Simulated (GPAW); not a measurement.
# KTaO3: accuracy against cost in an optics calculation

Aim: the local-field cutoff that the static response and the spectrum of KTaO3 need.

Method: DFT, PBE, plane-wave PAW (GPAW data sets), scalar-relativistic, RPA, optical limit, in GPAW 26.7.0.

## Step 1: Set-up

It takes space group Pm-3m (No. 221, cubic). The conventional cell has a = 3.988 Å, b = 3.988 Å, c = 3.988 Å, α = 90.00°, β = 90.00°, γ = 90.00°. Ta has 6 O at 1.99 Å nearest. Nearest to K lie 12 O at 2.82 Å. Nearest to O lie 2 Ta at 1.99 Å and 4 K at 2.82 Å. Farther neighbours and most contacts between anions are not listed.

Structure file:

```cif
data_structure
_symmetry_space_group_name_H-M 'Pm-3m'
_symmetry_Int_Tables_number 221
_cell_length_a 3.9883
_cell_length_b 3.9883
_cell_length_c 3.9883
_cell_angle_alpha 90.000
_cell_angle_beta 90.000
_cell_angle_gamma 90.000
_cell_volume 63.44
loop_
_atom_site_label
_atom_site_type_symbol
_atom_site_symmetry_multiplicity
_atom_site_Wyckoff_symbol
_atom_site_fract_x
_atom_site_fract_y
_atom_site_fract_z
_atom_site_occupancy
Ta1 Ta 1 a 0.00000 0.00000 0.00000 1
K1 K 1 b 0.50000 0.50000 0.50000 1
O1 O 3 d 0.00000 0.00000 0.50000 1
```

## Step 2: Spectrum

Local fields come from the short-wavelength part of the response; the cutoff sets how many plane waves describe it.

Input file df.py:

```python
from gpaw.response.df import DielectricFunction

df = DielectricFunction('full.gpw', frequencies={'type': 'nonlinear', 'domega0': 0.03, 'omega2': 8},
                        ecut=15,
                        eta=0.12,
                        nbands=56,
                        txt='df.txt')
for direction in ['x']:
    df.get_dielectric_function(xc='RPA', direction=direction, filename=f'df_{direction}.csv')
```

Launch:

```bash
$ OMP_NUM_THREADS=1 python df.py
```

What it wrote:

```text
Using integrator: PointIntegrator
NonLinearFrequencyDescriptor(from 0.000 to 102.839 eV, 543 points)
Nonperiodic BCs:  [False False False]
Using integrator: PointIntegrator
NonLinearFrequencyDescriptor(from 0.000 to 102.839 eV, 543 points)
Nonperiodic BCs:  [False False False]

Calculating chi0 body with:
    Ground state adapter containing:
    Number of spins: 1
    Number of kpoints: 512
    Number of irreducible kpoints: 35
    Number of completely occupied states: 20
    Number of partially occupied states: 20

    Linear response parametrization:
    q_c: [0.0, 0.0, 0.0]
[...]
Calculating chi0 optical extensions with:
    Ground state adapter containing:
    Number of spins: 1
    Number of kpoints: 512
    Number of irreducible kpoints: 35
    Number of completely occupied states: 20
    Number of partially occupied states: 20

    Linear response parametrization:
    Number of frequency points: 543
    Planewave cutoff: 15.0
    Number of bands: 56
    Number of planewaves: 7
    Broadening (eta): 0.12
Integrating chi0 head and wings.

Symmetries of q_c:
    Direct symmetries (Uq -> q): 48
    Indirect symmetries (TUq -> q): 0
In total 48 allowed symmetries.

35 groups of equivalent kpoints. 93.1640625% reduction.

Integral kind: spectral function wings
```

Wall time 19 s (1 thread of Arm Neoverse V1, shared host); peak memory 0.28 GiB.

The Im ε, E ∥ x has structure finer than the step of the table below, so its rows give means over 0.5 eV, whole bins alone (the curve runs from 0 to 14.0 eV). Peaks (eV: height): 3.94: 6.58, 5.08: 7.03, 5.97: 6.03, 8.21: 2.81, 10.38: 5.38.

Values under the direct gap are tails of Lorentzian lines. Im ε, E ∥ x against photon energy; means over each step:

photon energy (eV), Im ε, E ∥ x and a bar:
```
      0.5       0.02 
      1.0       0.03 
      1.5       0.06 
      2.0       0.11 #
      2.5       0.32 ##
      3.0       1.60 ########
      3.5       2.18 ###########
      4.0       5.51 #############################
      4.5       2.50 #############
      5.0       5.67 ##############################
      5.5       3.82 ####################
      6.0       5.34 ############################
      6.5       2.35 ############
      7.0       0.87 #####
      7.5       1.39 #######
      8.0       2.03 ###########
      8.5       2.22 ############
      9.0       3.84 ####################
      9.5       3.94 #####################
     10.0       3.93 #####################
     10.5       4.55 ########################
     11.0       2.37 ############
     11.5       1.78 #########
     12.0       1.72 #########
     12.5       1.72 #########
     13.0       2.00 ###########
     13.5       2.13 ###########
```

## Step 3: Local-field cutoff

This series holds local fields. The dielectric matrix grows with this cutoff, and its cost grows faster.

Edit df.py of step 2 so:

```diff
@@ -3,3 +3,3 @@
 df = DielectricFunction('full.gpw', frequencies={'type': 'nonlinear', 'domega0': 0.03, 'omega2': 8},
-                        ecut=15,
+                        ecut=25,
                         eta=0.12,
```

The other runs of the series differ from it in this setting alone.

| local-field cutoff | electronic dielectric constant ε∞, mean over x, y and z (by symmetry where fewer were run) | against the last (%) | main peak (eV) | curve against the last (%) | time | memory (GiB) |
| --- | --- | --- | --- | --- | --- | --- |
| 15 eV | 4.947 | +6.02 | 5.09 | 9.3 | 19 s | 0.28 |
| 25 eV | 4.947 | +6.01 | 5.11 | 9.2 | 19 s | 0.29 |
| 35 eV | 4.839 | +3.71 | 5.11 | 7.1 | 19 s | 0.29 |
| 90 eV | 4.721 | +1.18 | 5.11 | 4.7 | 24 s | 0.64 |
| 110 eV | 4.674 | +0.18 | 5.11 | 0.8 | 29 s | 0.98 |
| 140 eV | 4.666 | +0.00 | 5.11 | 0.0 | 42 s | 1.8 |

The curve's departure is the area between Im ε of a run and of the last, over the area under the last, as far as both reach. Times are for 1 thread of Arm Neoverse V1, shared host.

The Im ε has structure finer than the step of the table below, so its rows give means over 0.5 eV, whole bins alone (the curve runs from 0 to 14.0 eV). Peaks (eV: height): 15 eV 3.94: 6.58, 5.08: 7.03, 5.97: 6.03, 8.21: 2.81, 10.38: 5.38; 90 eV 3.94: 6.11, 5.12: 6.72, 5.97: 6.04, 8.21: 2.82, 10.38: 5.52; 140 eV 3.94: 6.09, 5.12: 6.62, 5.97: 5.90, 8.21: 2.53, 10.45: 5.57.

The runs together. Table of Im ε by photon energy; means over each step:

| photon energy (eV) | 15 eV | 90 eV | 140 eV |
| --- | --- | --- | --- |
| 0.5 | 0.0152 | 0.0142 | 0.0141 |
| 1.0 | 0.0333 | 0.0312 | 0.0309 |
| 1.5 | 0.0599 | 0.0559 | 0.0553 |
| 2.0 | 0.111 | 0.103 | 0.102 |
| 2.5 | 0.319 | 0.292 | 0.291 |
| 3.0 | 1.60 | 1.46 | 1.46 |
| 3.5 | 2.18 | 1.91 | 1.90 |
| 4.0 | 5.51 | 5.15 | 5.13 |
| 4.5 | 2.50 | 2.30 | 2.28 |
| 5.0 | 5.67 | 5.27 | 5.19 |
| 5.5 | 3.82 | 3.73 | 3.66 |
| 6.0 | 5.34 | 5.43 | 5.32 |
| 6.5 | 2.35 | 2.79 | 2.75 |
| 7.0 | 0.868 | 1.00 | 0.952 |
| 7.5 | 1.39 | 1.42 | 1.29 |
| 8.0 | 2.03 | 2.05 | 1.83 |
| 8.5 | 2.22 | 2.22 | 1.97 |
| 9.0 | 3.84 | 3.78 | 3.33 |
| 9.5 | 3.94 | 3.85 | 3.60 |
| 10.0 | 3.93 | 3.94 | 3.70 |
| 10.5 | 4.55 | 4.74 | 4.92 |
| 11.0 | 2.37 | 2.43 | 2.73 |
| 11.5 | 1.78 | 1.72 | 1.85 |
| 12.0 | 1.72 | 1.60 | 1.65 |
| 12.5 | 1.72 | 1.53 | 1.56 |
| 13.0 | 2.00 | 1.74 | 1.76 |
| 13.5 | 2.13 | 1.87 | 1.92 |

From 110 eV on, the result stays within 1 % of the last run, at 68 % of its time. The whole curve is within 5 % from 90 eV on.

## Step 4: Outcome

```yaml
local_field_cutoff: 110 eV (4.674, 29 s)
```

In words: Settings that hold the static response within 1 %: local-field cutoff: 110 eV. The cheapest run is off by 6.0 %. For the whole curve within 5 %: local-field cutoff: 90 eV. The other settings weren't varied here. Convergence concerns the numerics only. Excitons and phonon-assisted transitions are missing; PBE gaps are as a rule too small, which pulls the onset down and ε∞ up. Spin-orbit coupling is left out although heavy atoms are present. The sum runs over mesh points, so small or evenly spaced maxima can still be ripples of the mesh. The local-field cutoff is low, so local fields may not be converged. In this version of GPAW the matrix elements of the optical limit are incomplete, which can lower ε − 1 by up to a tenth where first-row anions or d states rule, and shift it by more in d metals.

[Machine, clock and banner lines and Python warnings are left out of the logs.]

[Logs are printed without paths, hosts, clocks, repeated set-up lines and the standing remarks that a program may print on its own settings, such as how far it seeks lower states.]

[Hosts, paths, dates, database ids (printed as entryN), source tags and the programs' standing remarks are cut or masked in the printed files.]
